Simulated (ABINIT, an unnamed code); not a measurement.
# GaP (F-43m): elastic constants by linear response, part 4 of 4

How stiff is GaP (F-43m), and how do its ions respond?

ABINIT 10.8.3; DFT LDA, scalar-relativistic, plane waves, PseudoDojo norm-conserving pseudopotentials.

So far, gap on the k-mesh (eV): step 2 (a first look) 1.50; step 5 (empty bands) 1.44; step 8 (the same in the unnamed code, LDA PseudoDojo norm-conserving) 1.44.

## Step 10: Finite strains in the unnamed code

Finite strains of the cell give the same constants by another road.

Contents of input.yaml:

```yaml
crystal:
  lattice:
    - [0.0, 2.6937989807, 2.6937989807]
    - [2.6937989807, 0.0, 2.6937989807]
    - [2.6937989807, 2.6937989807, 0.0]
  atoms:
    - { symbol: Ga, position: [0.0, 0.0, 0.0] }
    - { symbol: P, position: [0.25, 0.25, 0.25] }
kpoints:
  mp_grid: { grid: [8, 8, 8] }
hamiltonian:
  xc: lda
  pseudopotentials: { kind: nc, accuracy: standard }
scf:
  occupations: { method: fixed }
output:
  forces: true
  stress: true
  eigenvalues: true
basis:
  ecutwfc: 1197.301
elastic:
  mode: relaxed_ion
```

The run is started by

```bash
$ dft run input.yaml --threads 4 --pin off --max-ram 16384MiB --backend cpu --events-out ev --progress --plain --runs-dir out
```

The program printed:

```text
[...]
Crystal: 2 atoms, lattice volume = 39.095 Å³
Basis set: ecut = 1197.301 eV, 3695 PW (Γ)
Bands: 13, of which v1, the nominal top of the filled ones, is band 9 counted from 1 (8 counted from 0)
Symmetry: 24 space group operations
[...]
k-points: 29 of 512 (time reversal used)
[...]
SCF iter   1: F=—  HF=-2268.249939 eV  |F-HF|=—  |Δ(HF+E_count)|=         —  Δρ=3.98e-2  dr2=6.43e-1  ethr=3.10e-3  ⟨swp⟩=5.1  Hψ=2004  notcnv=0  defer=48
[...]
SCF iter  10: F=-2268.050537 eV  HF=-2268.050537 eV  |F-HF|=1.36e-12  |Δ(HF+E_count)|=  4.09e-12  Δρ=9.77e-9  dr2=8.71e-15  ethr=1.00e-12  ⟨swp⟩=7.3  Hψ=2231  notcnv=0
SCF 1 converged in 10 iterations: F = -2268.050537 eV  dr2 = 8.71e-15
Crystal: 2 atoms, lattice volume = 38.939 Å³
Symmetry: 8 space group operations
k-points: 59 of 512 (time reversal used)
[...]
iter 1 solved again at ethr=2.23e-7 eV; its pass at ethr=3.10e-3 eV (dr2=4.01e-5 eV) is discarded
[...]
SCF iter   9: F=-2268.050259 eV  HF=-2268.050259 eV  |F-HF|=4.55e-13  |Δ(HF+E_count)|=  4.55e-13  Δρ=3.54e-9  dr2=2.84e-15  ethr=1.00e-12  ⟨swp⟩=4.4  Hψ=2626  notcnv=0
SCF 2 converged in 9 iterations: F = -2268.050259 eV  dr2 = 2.84e-15
Crystal: 2 atoms, lattice volume = 39.252 Å³
Basis set: ecut = 1197.301 eV, 3703 PW (Γ)
[...]
SCF iter   5: F=-2268.050261 eV  HF=-2268.050261 eV  |F-HF|=4.55e-13  |Δ(HF+E_count)|=    0.00e0  Δρ=8.15e-9  dr2=1.17e-14  ethr=1.00e-12  ⟨swp⟩=5.0  Hψ=2771  notcnv=0
SCF 3 converged in 5 iterations: F = -2268.050261 eV  dr2 = 1.17e-14
Crystal: 2 atoms, lattice volume = 39.174 Å³
SCF iter   1: F=—  HF=-2268.050468 eV  |F-HF|=—  |Δ(HF+E_count)|=         —  Δρ=1.53e-7  dr2=3.40e-13  ethr=1.00e-12  ⟨swp⟩=7.3  Hψ=5092  notcnv=0  defer=78
[...]
SCF iter   2: F=-2268.050468 eV  HF=-2268.050468 eV  |F-HF|=1.82e-12  |Δ(HF+E_count)|=  2.73e-12  Δρ=7.66e-8  dr2=8.29e-14  ethr=1.00e-12  ⟨swp⟩=3.8  Hψ=3939  notcnv=0
SCF 4 converged in 2 iterations: F = -2268.050468 eV  dr2 = 8.29e-14
Crystal: 2 atoms, lattice volume = 39.017 Å³
SCF iter   1: F=—  HF=-2268.050468 eV  |F-HF|=—  |Δ(HF+E_count)|=         —  Δρ=2.10e-7  dr2=7.21e-13  ethr=1.00e-12  ⟨swp⟩=8.2  Hψ=5204  notcnv=0  defer=70
[...]
SCF iter   3: F=-2268.050468 eV  HF=-2268.050468 eV  |F-HF|=0.00e0  |Δ(HF+E_count)|=  9.09e-13  Δρ=1.16e-8  dr2=2.00e-14  ethr=1.00e-12  ⟨swp⟩=4.7  Hψ=2643  notcnv=0
SCF 5 converged in 3 iterations: F = -2268.050468 eV  dr2 = 2.00e-14
Symmetry: 4 space group operations
k-points: 95 of 512 (time reversal used)
[...]
SCF iter   9: F=-2268.050350 eV  HF=-2268.050350 eV  |F-HF|=4.55e-13  |Δ(HF+E_count)|=  4.55e-13  Δρ=1.21e-8  dr2=2.84e-14  ethr=1.00e-12  ⟨swp⟩=5.0  Hψ=4472  notcnv=0
SCF 6 converged in 9 iterations: F = -2268.050350 eV  dr2 = 2.84e-14
relax step   1: F+E_penalty+E_count = -2268.05035024 eV  Δ(F+E_penalty+E_count) = +0.000e0 eV  max|allowed force component| = 3.227e-2 eV/Å  Δτ_max = 0.0000 Å  (9 SCF iters, accepted)
[...]
SCF iter   7: F=-2268.050390 eV  HF=-2268.050390 eV  |F-HF|=4.55e-13  |Δ(HF+E_count)|=  4.55e-13  Δρ=1.10e-8  dr2=3.88e-14  ethr=1.00e-12  ⟨swp⟩=5.1  Hψ=4471  notcnv=0
SCF 7 converged in 7 iterations: F = -2268.050390 eV  dr2 = 3.88e-14
relax step   2: F+E_penalty+E_count = -2268.05039031 eV  Δ(F+E_penalty+E_count) = -4.007e-5 eV  max|allowed force component| = 1.408e-2 eV/Å  Δτ_max = 0.0009 Å  (7 SCF iters, accepted)
SCF iter   1: F=—  HF=-2268.050348 eV  |F-HF|=—  |Δ(HF+E_count)|=         —  Δρ=5.47e-5  dr2=6.81e-7  ethr=3.79e-8  ⟨swp⟩=5.1  Hψ=5712  notcnv=0  defer=190
[...]
SCF iter   7: F=-2268.050400 eV  HF=-2268.050400 eV  |F-HF|=4.55e-13  |Δ(HF+E_count)|=  4.55e-13  Δρ=8.10e-9  dr2=1.98e-14  ethr=1.00e-12  ⟨swp⟩=5.0  Hψ=4450  notcnv=0
SCF 8 converged in 7 iterations: F = -2268.050400 eV  dr2 = 1.98e-14
relax step   3: F+E_penalty+E_count = -2268.05039972 eV  Δ(F+E_penalty+E_count) = -9.416e-6 eV  max|allowed force component| = 3.233e-7 eV/Å  Δτ_max = 0.0007 Å  (7 SCF iters, accepted)
[...]
relax step   1: F+E_penalty+E_count = -2268.05049079 eV  Δ(F+E_penalty+E_count) = +0.000e0 eV  max|allowed force component| = 1.613e-2 eV/Å  Δτ_max = 0.0000 Å  (8 SCF iters, accepted)
[...]
relax step   2: F+E_penalty+E_count = -2268.05050316 eV  Δ(F+E_penalty+E_count) = -1.237e-5 eV  max|allowed force component| = 2.804e-7 eV/Å  Δτ_max = 0.0008 Å  (7 SCF iters, accepted)
[...]
relax step   1: F+E_penalty+E_count = -2268.05049079 eV  Δ(F+E_penalty+E_count) = +0.000e0 eV  max|allowed force component| = 1.613e-2 eV/Å  Δτ_max = 0.0000 Å  (8 SCF iters, accepted)
[...]
relax step   2: F+E_penalty+E_count = -2268.05050316 eV  Δ(F+E_penalty+E_count) = -1.237e-5 eV  max|allowed force component| = 1.641e-9 eV/Å  Δτ_max = 0.0008 Å  (7 SCF iters, accepted)
[...]
relax step   1: F+E_penalty+E_count = -2268.05035024 eV  Δ(F+E_penalty+E_count) = +0.000e0 eV  max|allowed force component| = 3.227e-2 eV/Å  Δτ_max = 0.0000 Å  (9 SCF iters, accepted)
[...]
SCF iter   7: F=-2268.050400 eV  HF=-2268.050400 eV  |F-HF|=0.00e0  |Δ(HF+E_count)|=    0.00e0  Δρ=1.52e-8  dr2=9.44e-14  ethr=1.00e-12  ⟨swp⟩=5.2  Hψ=4551  notcnv=0
SCF 17 converged in 7 iterations: F = -2268.050400 eV  dr2 = 9.44e-14
relax step   2: F+E_penalty+E_count = -2268.05039972 eV  Δ(F+E_penalty+E_count) = -4.948e-5 eV  max|allowed force component| = 9.891e-7 eV/Å  Δτ_max = 0.0015 Å  (7 SCF iters, accepted)
[...]
SCF iter   2: F=-2268.050400 eV  HF=-2268.050400 eV  |F-HF|=4.55e-13  |Δ(HF+E_count)|=  1.36e-12  Δρ=3.65e-9  dr2=1.64e-15  ethr=1.00e-12  ⟨swp⟩=5.4  Hψ=4597  notcnv=0
SCF 18 converged in 2 iterations: F = -2268.050400 eV  dr2 = 1.64e-15
SCF converged after 10 iterations
Free energy (F): -2268.050537 eV
[...]
Internal energy: -2268.050537 eV  (E = F + TS)
E sigma→0 (E₀):  -2268.050537 eV
Fermi energy:    7.824154 eV
[...]
--- Stress (GPa, compression-positive) ---
        0.000081       0.000000      -0.000000
        0.000000       0.000081       0.000000
       -0.000000       0.000000       0.000081
  P = ⅓ Tr σ = 0.0001 GPa (0.001 kbar)
--- Band table (eV; the first three rows and the last of 29) ---
  k-point 0: bands = [... 5 lower, -4.9615, 7.8242, 7.8242, 7.8242, 9.7169, 11.6117, 11.6117, 11.6117]
  k-point 1: bands = [... 5 lower, -4.7497, 6.1417, 7.5775, 7.5775, 10.2920, 11.9796, 11.9796, 12.2497]
  k-point 2: bands = [... 5 lower, -4.1480, 3.8106, 7.1198, 7.1198, 9.9356, 12.4995, 12.4995, 14.1850]
  k-point 28: bands = [... 5 lower, -1.6903, 1.0282, 4.0415, 4.1846, 12.4336, 12.7413, 13.8308, 13.8974]
--- Elastic constants: 2 strain directions × 4 members + reference (group order 24) ---
  dense FFT box of the reference and of every strained cell: 45×45×45
  strains applied: 11, 23; error gains: componentwise 1.00 (the most a stress slope's error grows in a printed constant), spectral 1.73 (1 for all six strains in a standard setting)
  C = ∂σ_k/∂η_j (tension-positive GPa; Voigt order 11 22 33 23 13 12):
       142.620     63.782     63.782     -0.000      0.000      0.000
        63.782    142.620     63.782     -0.000      0.000     -0.000
        63.782     63.782    142.620     -0.000     -0.000      0.000
         0.000      0.000      0.000     70.853      0.000      0.000
         0.000      0.000     -0.000     -0.000     70.853     -0.000
         0.000     -0.000     -0.000      0.000     -0.000     70.853
  reference stress σ⁰ (GPa):     -0.000     -0.000     -0.000     -0.000      0.000     -0.000
  C* (energy form; C + prestress term) asymmetry max|C*_kj − C*_jk| = 7.105e-15 GPa — a small one proves nothing (zero by symmetry where the batch's group is 432, −43m or m−3m); a large one is finite-difference/SCF noise where every solve meets its electron count
  moduli (Voigt/Reuss/Hill, GPa): K = 90.06/90.06/90.06   G = 58.28/53.72/56.00   E = 139.15   ν = 0.242
  mechanically stable: yes (min eigenvalue of sym C = 70.85 GPa)
  strain η (Voigt 11):  stress-route row diagonal C_11 = 142.62 GPa, energy-path curvature d²(F+E_count+ΔE)/dδ²/Ω₀ = 142.62 GPa
    cells at ±δ against ±2δ: C31 63.78 and 63.79 GPa, apart by 0.01 % of the column's largest entry
         δ    σ_11 (GPa)             F (eV)   n_scf  n_hpsi   n_pw
    -4.000e-3      -0.5731       -2268.0502587       9   16041   3695   relax 0 steps, max|allowed force component| 1.11e-16 eV/Å
    -2.000e-3      -0.2859       -2268.0504683       3   10046   3695   relax 0 steps, max|allowed force component| 1.11e-16 eV/Å
     2.000e-3       0.2846       -2268.0504684       2    9590   3708   relax 0 steps, max|allowed force component| 1.11e-16 eV/Å
     4.000e-3       0.5679       -2268.0502606       5   11377   3708   relax 0 steps, max|allowed force component| 1.11e-16 eV/Å
[...]
δ    σ_23 (GPa)             F (eV)   n_scf  n_hpsi   n_pw
    -4.000e-3      -0.2835       -2268.0503997       2   12280   3695   relax 3 steps, max|allowed force component| 3.23e-7 eV/Å
    -2.000e-3      -0.1417       -2268.0505032       2   12270   3700   relax 2 steps, max|allowed force component| 2.80e-7 eV/Å
     2.000e-3       0.1417       -2268.0505032       2   12274   3700   relax 2 steps, max|allowed force component| 1.64e-9 eV/Å
     4.000e-3       0.2835       -2268.0503997       2   12283   3695   relax 2 steps, max|allowed force component| 9.89e-7 eV/Å
```

Elapsed: 25 s, on 4 threads of Intel Xeon 6975P-C (Granite Rapids), shared host; peak memory 0.62 GiB.

Read from the output:

* pressure: 8.06e-5 GPa

The Voigt bulk modulus by finite strains is 90.06 GPa.

## Step 11: Side by side

The two runs side by side. Further quantities:

| quantity | ABINIT | unnamed code |
| --- | --- | --- |
| C11 (GPa) | 142.4 | 142.6 |
| C12 (GPa) | 63.71 | 63.78 |
| C13 (GPa) | 63.71 | 63.78 |
| C22 (GPa) | 142.4 | 142.6 |
| C23 (GPa) | 63.71 | 63.78 |
| C33 (GPa) | 142.4 | 142.6 |
| C44 (GPa) | 70.83 | 70.85 |
| C55 (GPa) | 70.83 | 70.85 |
| C66 (GPa) | 70.83 | 70.85 |

## Step 12: Summary of results

```
space group after relaxation                                           : F-43m
volume per atom                                                        : 19.5 Å³
highest optical zone-centre mode (no LO-TO term)                       : 365.1 cm⁻¹
highest mode moved by the LO-TO term                                   : 395.3 cm⁻¹
mean high-frequency dielectric constant                                : 10.8
largest Born charge in size (third of the trace)                       : 2.06 e
mean static dielectric constant                                        : 12.6
C11, C33, C44, C12 (relaxed ions)                                      : 142.4, 142.4, 70.83, 63.71 GPa
imaginary optical modes at the zone centre (no q mesh in this session) : none
largest difference from the unnamed code, PseudoDojo                             : 0.11 cm⁻¹
```

**Reading.** GaP (F-43m) has a bulk modulus of 89.95 GPa (Voigt mean, relaxed ions). Its largest piezoelectric constant is 0.13 C/m² in size. At the LDA level the optical modes of GaP (F-43m) at the zone centre (no LO-TO term) lie at 365 cm⁻¹. Along the directions run, the highest mode that the macroscopic field moves lies at 395 cm⁻¹. Lattice motion raises the mean dielectric constant from 10.76 to 12.61. Letting the ions relax under strain lowers the stiffness by up to 25 GPa. Strain response and finite strains agree within 0.1 % of the largest constant. The Born charge of Ga is 2.046 e against a formal charge of +3: moving the atom carries less polarisation than a rigid ion would, as is usual in tetrahedral, largely covalent crystals. The Lyddane-Sachs-Teller relation holds: (ωLO/ωTO)² is 1.17 and ε₀/ε∞ is 1.17. ABINIT PseudoDojo and the unnamed code, PseudoDojo agree to 0.11 cm⁻¹ (0.03 % of the highest mode compared) on all solved modes but the acoustic ones at Γ, without the LO-TO term. These are harmonic frequencies at zero temperature: anharmonic shifts and linewidths and thermal expansion are left out. The unnamed code's log warns that force constants on this k mesh are to be taken as unconverged.

Calculation against experiment:

| quantity | measured | LDA PseudoDojo norm-conserving, ABINIT |
| --- | --- | --- |
| static dielectric constant (mean of the tensor) | 11.147 | 12.61 (+13.2 %) |
| Raman mode, TO at Gamma (cm⁻¹) | 367.3 | 365 (-0.6 %) |
| infrared mode, TO at Gamma (cm⁻¹) | 366.3 | 365 (-0.3 %) |

Measured values from arxiv:2105.06662 (2021).

**Verdict.** The static dielectric constant is off by +13.2 %: fair agreement. The Raman mode is off by -0.6 %: good agreement. The infrared mode is off by -0.3 %: good agreement. The grades are ours: good and fair within 10 and 25 % for the static dielectric constant, 3 and 7 % for the Raman mode and 3 and 7 % for the infrared mode. Zero-point motion and thermal expansion (measured at up to 300 K) are not in the computed static dielectric constant, Raman mode and infrared mode. Limits of convergence are named above.

[Host names and launcher messages were left out of these logs when they were recorded.]

[Logs are printed without paths, hosts, clocks, repeated set-up lines and the standing remarks that a program may print on its own settings, such as how far it seeks lower states.]

[Hosts, paths, dates, database ids (printed as entryN), source tags and the programs' standing remarks are cut or masked in the printed files.]
